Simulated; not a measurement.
# Zn_Ga-H in GaAs (F-43m), charge 0, part 2 of 2

Wanted: the geometry of Zn_Ga-H at charge 0 in GaAs (F-43m), and the states that it brings. We take a cell of 64 host atoms with 1 Zn put on a site of the host and 1 H added.

Plane-wave PAW DFT, PBE; relaxation and single points of a defect supercell.

So far. Step 2 (Relaxing the atoms, PBE): Neighbours of the added atoms: H65: As8 1.53, Zn57 1.93, Ga34 3.17 Å.

## (3) Levels and charges at this geometry

Level of this step: plane-wave PAW DFT, PBE; single point of a neutral defect supercell on the structure relaxed with PBE.

Defect states can disperse in a cell of this size, so the energy is taken again at a 2×2×2 shifted mesh, on the relaxed structure. This run also reports how far each state near the gap is spread.

The sampling is now a 2×2×2 shifted mesh.

q0.point/input.yaml reads:

```yaml
crystal:
  checkpoint: "../q0.relax_smeared.run"
  host: checkpoint
basis:
  ecutwfc: 420
  xc_grid: 2
hamiltonian:
  xc: pbe
kpoints:
  mp_grid: { grid: [2, 2, 2], shift: [0.5, 0.5, 0.5] }
scf:
  occupations: { method: fermi_dirac, width: 0.01 }
  max_iter: 60
output:
  forces: true
  eigenvalues: true
  charged_corrections:
    epsilon: 15.8
    static_epsilon: 18.01
    defect_position: [0.5, 0.5, 0.5]
  eigenstates: { localisation: true }
  populations: true
  band_densities: [{ bands: [v1, v1] }, { bands: [c1, c1] }]
  write_density: true
  write_potential: true
  volumetric_format: npy
  elf: true
checkpoint:
  read: "../q0.relax_smeared.run"
  write: "../q0.point.run"
  compress: false
  write_wavefunctions: false
  write_every: 100000
```

Launch:

```console
$ dft run input.yaml --threads 4 --pin off --max-ram 14131MiB --backend cpu --events-out ev --progress --plain --runs-dir out
```

Numbers of over 12 decimals in the logs are rounded to 6 here.

What it wrote:

```text
[...]
crystal.checkpoint: the structure is that of <dir>, a `relax` run, at its step 13: its result, under pbe at a charge of 0 e; 65 atoms read, 0 with a starting moment; crystal.structure_sha256 for this input is
[...]
Crystal: 65 atoms, lattice volume = 1515.719 Å³
Basis set: ecut = 420 eV, 29423 PW (Γ), exchange–correlation on 160×160×160 points (8 copies of the dense FFT grid, shifted against one another)
Bands: 538, of which v1, the nominal top of the filled ones, is band 448 counted from 1 (447 counted from 0)
Symmetry: 1 space group operations
[...]
k-points: 4 of 8 (time reversal used)
[...]
SCF iter   9: F=-276026.387077 eV  HF=-276026.387077 eV  |F-HF|=8.13e-8  |Δ(HF+E_count)|=   5.05e-7  Δρ=1.35e-6  dr2=1.79e-8  ethr=1.12e-11  ⟨swp⟩=7.0  Hψ=13656  notcnv=0
SCF 1 converged in 9 iterations: F = -276026.387077 eV  dr2 = 1.79e-8
[...]
SCF converged after 9 iterations
Free energy (F): -276026.387077 eV
[...]
Internal energy: -276026.387077 eV  (E = F + TS)
E sigma→0 (E₀):  -276026.387077 eV
Fermi energy:    7.941593 eV
[...]
--- Forces (eV/Å), atoms counted from 1 ---
  atom   1  Ga     0.00327031     0.00348279    -0.00357456
  atom   2  Ga     0.01140381     0.00317081    -0.00316667
  [... 5 atoms left out ...]
  atom   8  As    -0.03634320    -0.03647280     0.03629834
  [... 18 atoms left out ...]
  atom  27  Ga    -0.00491745     0.00633252     0.00491497
  atom  28  Ga    -0.00493452    -0.00482716    -0.00635167
  [... 2 atoms left out ...]
  atom  31  As     0.01591642    -0.01739952     0.01744257
  [... 10 atoms left out ...]
  atom  42  Ga    -0.00467588     0.00638073     0.00462891
  [... 1 atom left out ...]
  atom  44  Ga     0.00621139    -0.00491827     0.00452441
  [... 1 atom left out ...]
  atom  46  As    -0.01746648    -0.01723122    -0.01588706
  [... 6 atoms left out ...]
  atom  53  As    -0.01757049     0.01598621     0.01737048
  [... 3 atoms left out ...]
  atom  57  Zn    -0.05358507    -0.05339378     0.05355357
  [... 7 atoms left out ...]
  atom  65  H      0.13322237     0.13370883    -0.13391323
  max |Σ_I F_I| component: 6.04e-6 eV/Å
--- Band table (eV) ---
[...]
[... further k-points left out ...]
--- Löwdin populations: 65 sites ---
  site symbol       q [e]
     0     Ga     12.9423
     1     Ga     12.9439
  [... 5 atoms left out ...]
     7     As     14.9045
  [... 18 atoms left out ...]
    26     Ga     12.9385
    27     Ga     12.9385
  [... 2 atoms left out ...]
    30     As     15.3290
  [... 10 atoms left out ...]
    41     Ga     12.9385
  [... 1 atom left out ...]
    43     Ga     12.9385
  [... 1 atom left out ...]
    45     As     15.3290
  [... 6 atoms left out ...]
    52     As     15.3290
  [... 3 atoms left out ...]
    56     Zn     10.8076
  [... 7 atoms left out ...]
    64      H      1.0911
  spilling = 0.001623 (of n_electrons = 896.000000)
--- Band densities, each state counted as filled ---
  window                                       electrons  max residual (eV)  cut levels
  bands: [v1, v1]                               2.000000             3.1e-9           1
  bands: [c1, c1]                               2.000000             1.7e-4           0
```

It took 5.9 min on 4 threads of Arm Neoverse V1, shared host; peak memory 7.6 GiB.

Under PBE at a 2×2×2 shifted mesh the largest force component on this structure is 0.13 eV/Å, so it isn't at rest in these settings.

States next to the filling edge at the first k-point, on the run's own zero (eigenstates.tsv). The participation number counts the atoms that a state is spread over, of 65; bands count from 0.

```
spin  band  energy (eV)  occupation  participation  largest share on  share
both   442        6.657        2.00           44.3              As39   0.05
both   443        6.865        2.00           47.7              As32   0.03
both   444        6.910        2.00           44.0              As31   0.06
both   445        6.910        2.00           44.0              As46   0.06
both   446        7.349        2.00           50.8              As31   0.04
both   447        7.349        2.00           50.8              As46   0.04
both   448        8.521        0.00           62.5              Ga12   0.02
both   449        8.911        0.00           62.4               Ga2   0.02
both   450        9.223        0.00           55.2              Ga25   0.03
both   451        9.322        0.00           61.3               Ga3   0.03
both   452        9.322        0.00           61.3               Ga2   0.02
```

Under PBE at the first k-point of a 2×2×2 shifted mesh, the highest filled state is spread over 51 of 65 atoms, and the lowest empty one, 1.17 eV above it, is spread over 62 of 65 atoms.

Valence electrons by atom (Löwdin), nearest atoms first, with the excess over far atoms of the same element, which can also hold differences between inequivalent host sites (the log counts sites from 0):

```
atom  distance from the centre (Å)  electrons  excess
Zn57                          0.57     10.808       -
 H65                          1.36      1.091       -
As31                          2.54     15.329   0.311
As46                          2.54     15.329   0.311
As53                          2.54     15.329   0.311
 As8                          2.88     14.905  -0.113
Ga27                          4.06     12.938  -0.005
Ga42                          4.06     12.938  -0.005
```

Smooth density of the highest filled band in the ac plane at fractional y = 0.500, through the centre, with atoms of Ga and Zn within 0.45 Å of it.

Values in units of 1e-3 Å⁻³, 13 rows by 16 columns, each cell a mean:
```
1.7 1.4 0.6 0.2 0.1 0.3 0.2 0.5 1.2 1.1 0.6 0.1 0.1 0.3 0.2 0.7
0.6 1.1 1.4 1.0 0.6 1.4 0.9 0.2 0.4 1.0 1.4 0.7 0.8 1.7 0.9 0.2
0.0 0.3 1.4 1.7 1.4 1.1 0.7 0.1 0.0 0.3 1.1 1.3 1.6 1.6 0.9 0.1
0.0 0.1 0.3 1.1 2.5 1.3 0.5 0.1 0.1 0.2 0.3 1.2 2.4 1.0 0.4 0.1
0.4 1.0 0.7 0.2 0.9 1.5 1.6 1.1 1.3 2.0 1.1 0.3 0.8 1.4 1.2 0.5
0.8 1.4 0.9 0.2 0.1 0.6 1.7 2.4 5.0 2.8 1.8 0.3 0.1 0.4 1.1 1.1
2.3 0.7 0.3 0.1 0.0 0.1 0.5 0.4 2.9 3.4 1.0 0.1 0.0 0.1 0.3 1.1
0.7 1.3 1.0 0.4 0.1 0.2 0.1 0.2 1.0 2.1 1.4 0.4 0.2 0.8 0.5 0.2
0.1 0.5 1.1 0.9 0.4 0.7 0.3 0.1 0.3 0.8 1.6 1.5 0.8 1.6 1.1 0.2
0.0 0.1 0.6 1.5 1.6 0.5 0.2 0.0 0.0 0.1 0.8 1.7 2.9 0.9 0.4 0.1
0.1 0.3 0.2 0.4 1.0 1.2 0.7 0.3 0.2 0.4 0.3 0.3 1.3 1.8 0.9 0.2
0.8 1.5 0.8 0.1 0.3 0.7 1.2 0.9 0.6 1.5 1.0 0.2 0.4 0.9 1.4 1.1
2.2 1.1 0.5 0.1 0.0 0.1 0.7 1.2 1.9 0.9 0.5 0.1 0.0 0.2 1.1 1.7
```
Columns run along a (11.5 Å), rows up along c (11.5 Å). Atoms in or near the plane, at fractional coordinates: Ga at (0.00, 0.00), Ga at (0.24, 0.24), Ga at (0.00, 0.50), Ga at (0.25, 0.75), Ga at (0.50, 0.00), Ga at (0.75, 0.25), Zn at (0.53, 0.53), Ga at (0.75, 0.75).

Smooth density of the lowest empty band in the ac plane at fractional y = 0.500, through the centre, with atoms of Ga and Zn within 0.45 Å of it.

Values in units of 1e-3 Å⁻³, 13 rows by 16 columns, each cell a mean:
```
 1.3  1.7  0.7  0.8  0.9  0.9  1.8  3.5  2.2  2.6  1.0  0.9  0.9  0.7  1.2  2.0
 1.1  0.6  0.5  1.1  1.3  0.7  0.7  1.5  1.6  0.8  0.6  1.2  1.4  0.6  0.4  1.0
 0.9  0.9  1.7  3.0  1.8  2.0  0.9  1.0  0.9  0.8  1.3  2.8  1.9  2.3  0.8  0.8
 1.0  1.0  1.9  2.2 -0.9  2.8  0.9  0.8  0.9  0.9  1.8  2.1 -0.9  2.7  1.0  0.9
 1.2  0.8  0.6  1.6  2.1  0.9  0.4  0.6  0.9  0.7  0.7  1.7  1.9  0.8  0.7  1.1
 3.6  1.7  0.8  0.9  0.8  0.6  0.6  1.5  1.3  1.0  0.8  0.9  0.9  0.8  1.3  3.5
-3.2  3.4  1.1  0.9  0.7  0.5  1.2  2.9  1.7  1.3  0.8  0.8  0.9  1.0  2.5  1.9
 3.3  1.4  0.8  1.0  0.9  0.4  0.6  1.7  1.6  0.6  0.4  0.8  1.0  0.9  1.1  2.8
 1.0  0.7  0.8  2.4  3.2  1.4  0.5  0.5  0.6  0.5  0.8  2.4  2.7  1.0  0.7  1.0
 0.9  1.0  2.3  0.5 -0.3  3.3  1.1  0.8  0.8  0.8  2.1  1.6 -2.8  2.9  1.0  0.9
 0.8  0.8  1.6  3.2  3.1  1.6  0.9  1.0  0.9  0.8  1.0  3.1  3.4  1.8  0.7  0.8
 1.7  0.8  0.6  1.2  1.2  0.7  0.8  1.9  2.2  0.9  0.6  1.0  1.2  0.7  0.5  1.3
-0.2  2.2  0.9  0.9  0.9  0.9  2.2  2.6 -1.2  2.9  1.1  1.0  0.9  0.8  1.4  1.5
```
Columns run along a (11.5 Å), rows up along c (11.5 Å). Atoms in or near the plane, at fractional coordinates: Ga at (0.00, 0.00), Ga at (0.24, 0.24), Ga at (0.00, 0.50), Ga at (0.25, 0.75), Ga at (0.50, 0.00), Ga at (0.75, 0.25), Zn at (0.53, 0.53), Ga at (0.75, 0.75).

ELF in the ac plane at fractional y = 0.500, through the centre, with atoms of Ga and Zn within 0.45 Å of it. It is the smooth field of the valence electrons, not physical close to the nuclei.

Ten even steps from '_' (0.01) to '@' (0.51), each cell a mean:
```
..::==**==::________..--**++==....::==**++::________..--++++==..
==++##%%##++::..__..--**%%%%**====++##%%##++::..__..--**%%%%**==
++**%%@@@@%%**==--++##@@@@@@##++++**%%@@@@%%**==--==##%%@@@@##++
::--++##@@@@##++++**%%@@@@##==::::--++##@@@@##++++**%%@@%%##==::
__..::==####++--::==++##**--..______::==####++--::==++##**--..__
______::++++--..::..==++==..__________::++++--..::..==++==..____
____..--++++==....::==++==::________..::++++==....::==++==::____
__..--**%%%%**====++**%%##==::....::==++##%%**====++**%%##++::..
--++##@@@@@@##++++**%%@@@@%%**======**%%@@%%##++++**%%@@@@%%**==
++**%%@@@@##==::::--++%%@@%%**==----==**%%##==::::--++##@@@@##++
::==++##**--..______::==**++==--____::==++==::______::==##**++--
::..==++==..__________..::----::____..--==--..________::++++--__
..::==**++::____________::==----::::--==++--..______..--++++==..
==++##%%##++::..____..::**@@##----==++####++::..__..--**%%%%**==
++**%%@@@@%%**==--------++##**::::==##@@@@##++==--==##@@@@@@##++
::--++##@@@@##++++++**++--::..____::**%%@@@@##++++**%%@@@@##==::
____::==##**++----==++**--..______..::==##**++----==++##**==..__
____..--++++::....::==++--..__________::++++--..::..==++==..____
____..--**++--....::++**==::________..--++++==....::==**==::____
__..--**@@%%++====++##%%##++::..__..--**%%%%**====++##@@##++::..
--==**%%@@@@##++++**%%@@@@%%**==--++##@@@@@@##++++**%%@@@@%%**==
++**%%@@%%##++--::--++##@@@@##++++**%%@@@@##==::::--++##@@@@##++
--==++##**--..______::==##**++--::==++##**--..______::==##**++--
::..==++==..__________::++++--__::..==++==..__________::++++--__
```
Columns run along a (11.5 Å), rows up along c (11.5 Å). Atoms in or near the plane, at fractional coordinates: Ga at (0.00, 0.00), Ga at (0.24, 0.24), Ga at (0.00, 0.50), Ga at (0.25, 0.75), Ga at (0.50, 0.00), Ga at (0.75, 0.25), Zn at (0.53, 0.53), Ga at (0.75, 0.75).

## (4) A variation

The first relaxation is repeated from another random start, with a change in its input.

q0.try0/input.yaml reads:

```yaml
crystal:
  lattice:
    - [11.48698958, 0.0, 0.0]
    - [0.0, 0.0, -11.48698958]
    - [0.0, 11.48698958, 0.0]
  atoms:
    - { symbol: Ga, position: [0.0, 0.0, 0.0] }
    - { symbol: Ga, position: [0.0, 0.25, 0.25] }
[... 5 atom lines left out ...]
    - { symbol: As, position: [0.375, 0.375, 0.375] }
[... 10 atom lines left out ...]
    - { symbol: Ga, position: [0.25, 0.5, 0.25] }
[... 7 atom lines left out ...]
    - { symbol: Ga, position: [0.25, 0.5, 0.75] }
[... 3 atom lines left out ...]
    - { symbol: As, position: [0.375, 0.625, 0.625] }
[... 10 atom lines left out ...]
    - { symbol: Ga, position: [0.5, 0.25, 0.75] }
[... 1 atom line left out ...]
    - { symbol: Ga, position: [0.75, 0.25, 0.5] }
[... 1 atom line left out ...]
    - { symbol: As, position: [0.625, 0.375, 0.625] }
[... 3 atom lines left out ...]
    - { symbol: Ga, position: [0.5, 0.75, 0.25] }
    - { symbol: Ga, position: [0.75, 0.5, 0.25] }
[... 1 atom line left out ...]
    - { symbol: As, position: [0.625, 0.625, 0.375] }
[... 3 atom lines left out ...]
    - { symbol: Zn, position: [0.5, 0.5, 0.5] }
[... 7 atom lines left out ...]
    - { symbol: H, position: [0.453034, 0.453034, 0.453034] }
  host:
    repeats: [2, 2, 2]
    atoms:
      - { symbol: Ga, position: [0.0, 0.0, 0.0] }
      - { symbol: Ga, position: [0.0, 0.5, 0.5] }
      # ... 6 more atoms of the perfect host
basis:
  ecutwfc: 420
  xc_grid: 2
hamiltonian:
  xc: pbe
kpoints:
  mp_grid: { grid: [1, 1, 1] }
scf:
  occupations: { method: cold, width: 0.1 }
  max_iter: 60
output:
  forces: true
  charged_corrections:
    epsilon: 15.8
    static_epsilon: 18.01
    defect_position: [0.5, 0.5, 0.5]
relax:
  f_tol: 0.01
  max_steps: 40
  random_displacement: { amplitude: 0.05, seed: 5062 }
```

What it wrote:

```text
[...]
Crystal: 65 atoms, lattice volume = 1515.719 Å³
Basis set: ecut = 420 eV, 29423 PW (Γ), exchange–correlation on 160×160×160 points (8 copies of the dense FFT grid, shifted against one another)
Bands: 538, of which v1, the nominal top of the filled ones, is band 448 counted from 1 (447 counted from 0)
Symmetry: 1 space group operations
k-points: 1
[...]
SCF iter   1: F=—  HF=-276011.881338 eV  |F-HF|=—  |Δ(HF+E_count)|=         —  Δρ=3.62e-3  dr2=5.27e-1  ethr=1.77e-3  ⟨swp⟩=5.0  Hψ=1803  notcnv=0  defer=15
[...]
SCF iter  10: F=-276011.736458 eV  HF=-276011.736460 eV  |F-HF|=2.16e-6  |Δ(HF+E_count)|=   3.12e-6  S|Δr|=    0.00e0  Δρ=6.54e-6  dr2=2.50e-6  ethr=2.79e-10  ⟨swp⟩=3.0  Hψ=1770  notcnv=0
SCF 1 converged in 10 iterations: F = -276011.736458 eV  dr2 = 2.50e-6
[...]
relax step   1: F+E_penalty+E_count = -276011.73645760 eV  Δ(F+E_penalty+E_count) = +0.000e0 eV  max|allowed force component| = 2.248e1 eV/Å  Δτ_max = 0.0000 Å  (10 SCF iters, dr2 threshold 2.50e-6 eV, accepted)
[...]
relax step   2: F+E_penalty+E_count = -276017.57079499 eV  Δ(F+E_penalty+E_count) = -5.834e0 eV  max|allowed force component| = 8.448e0 eV/Å  Δτ_max = 0.1971 Å  (7 SCF iters, dr2 threshold 1.00e-4 eV, accepted)
[...]
relax step   5: F+E_penalty+E_count = -276020.26622790 eV  Δ(F+E_penalty+E_count) = -1.793e-1 eV  max|allowed force component| = 5.993e-1 eV/Å  Δτ_max = 0.2000 Å  (6 SCF iters, dr2 threshold 1.00e-4 eV, accepted)
[...]
[... 7 atoms left out ...]
  atom  27  Ga     0.00101748    -0.00010764    -0.00032239
  [... 3 atoms left out ...]
  atom  31  As     0.00015313    -0.00008649    -0.00091636
  [... 10 atoms left out ...]
  atom  42  Ga    -0.00017582    -0.00044874    -0.00045601
  [... 1 atom left out ...]
  atom  44  Ga     0.00028336     0.00134831    -0.00060034
  [... 1 atom left out ...]
  atom  46  As     0.00116962     0.00019822    -0.00058023
  [... 6 atoms left out ...]
  atom  53  As     0.00204744    -0.00271026    -0.00179346
  [... 3 atoms left out ...]
  atom  57  Zn    -0.00075868     0.00167320     0.00154445
  [... 7 atoms left out ...]
  atom  65  H      0.00131558     0.00483251    -0.00156169
  max |Σ_I F_I| component: 2.95e-5 eV/Å
--- Band table (eV) ---
[...]
--- Relaxed structure (10 steps of the walk, 10 accepted, 0 SCFs on fresh bases) ---
  F+E_penalty+E_count = -276020.34390442 eV   max|allowed force component| = 4.832e-3 eV/Å
  atoms:
    - { symbol: Ga, position: [0.000334, -0.000590, 1.5228063592804808e-5] }
    - { symbol: Ga, position: [-0.000659, 0.249573, 0.250183] }
[...]
- { symbol: As, position: [0.355502, 0.354589, 0.354942] }
[...]
- { symbol: Ga, position: [0.243759, 0.503234, 0.243363] }
[...]
- { symbol: Ga, position: [0.251389, 0.500889, 0.751357] }
[...]
- { symbol: As, position: [0.373554, 0.627645, 0.628236] }
    [... 10 atoms left out ...]
    - { symbol: Ga, position: [0.501814, 0.250489, 0.751361] }
    [... 1 atom left out ...]
    - { symbol: Ga, position: [0.751587, 0.250476, 0.501355] }
    [... 1 atom left out ...]
    - { symbol: As, position: [0.628547, 0.372656, 0.628218] }
    [... 6 atoms left out ...]
    - { symbol: As, position: [0.628590, 0.627676, 0.373399] }
    [... 3 atoms left out ...]
    - { symbol: Zn, position: [0.529037, 0.528156, 0.528815] }
    [... 7 atoms left out ...]
    - { symbol: H, position: [0.432654, 0.431699, 0.430747] }
[key lines of the parts left out:]
SCF converged after 4 iterations
Free energy (F): -276020.343904 eV
Fermi energy:    7.691080 eV
```

Elapsed: 3.3 min, on 4 threads; peak memory 2.5 GiB; 13 min of CPU time.

The run converged with other settings, drawn as a test and not checked for convergence; the results below rest on the first set.

What was changed: wide smearing.

Its energy stands 0.039 eV above that of the sound run, in free energy, which holds the smearing's entropy term.

From the caveats of place-levels on the PBE run of this state at a 2×2×2 shifted mesh, each cut to its opening words:

- charge 0: its displacements don't fall off away from the defect: farther atoms stand 0.014 Å off the host's places

## (5) What came out

| Quantity | Value |
| --- | --- |
| charge | 0 |
| total moment | none, the run has no spin polarisation |
| energy gained in the first finished relaxation of this state as set up | 9.64 eV, from the start as set up |
| largest displacement from the places given at the start | 0.57 Å |
| atoms nearest to the centre | Zn 0.57, H 1.36, As 2.54, As 2.54, As 2.54, As 2.88 Å |
| highest filled state at the first k-point | spread over 51 of 65 atoms |
| lowest empty state at the first k-point | 1.17 eV above it, spread over 62 of 65 atoms |

What this shows: At charge 0 the cell relaxes by 9.64 eV from its start (a figure that depends in part on that start) in its first finished relaxation; after the last one (PBE) atoms stand up to 0.57 Å from the places given at the start; at the first k-point the highest filled state is spread over 51 of 65 atoms and the lowest empty one lies 1.17 eV above it. place-levels (PBE) holds charge 0 at 0 μB (lowest) and 2 μB (1.19 eV over the lowest). The energy fell by 9.636 eV from the randomly displaced start; against the sites as typed, Zn57 ends farthest off, by 0.57 Å, once the mean shift is taken out. Limits: PBE makes the gap too small and tends to spread out bound carriers; force components of up to 0.13 eV/Å remain in a run at the final settings.

[Logs are printed without paths, hosts, clocks, repeated set-up lines and the standing remarks that a program may print on its own settings, such as how far it seeks lower states.]

[Hosts, paths, dates, database ids (printed as entryN), source tags and the programs' standing remarks are cut or masked in the printed files.]

[A defect's name tells the site on which it was built; relaxed atoms can leave that site.]

[For some hosts the program warned that the k-mesh of the response run may be too coarse for force constants and the static dielectric constant; such warnings are not shown here.]
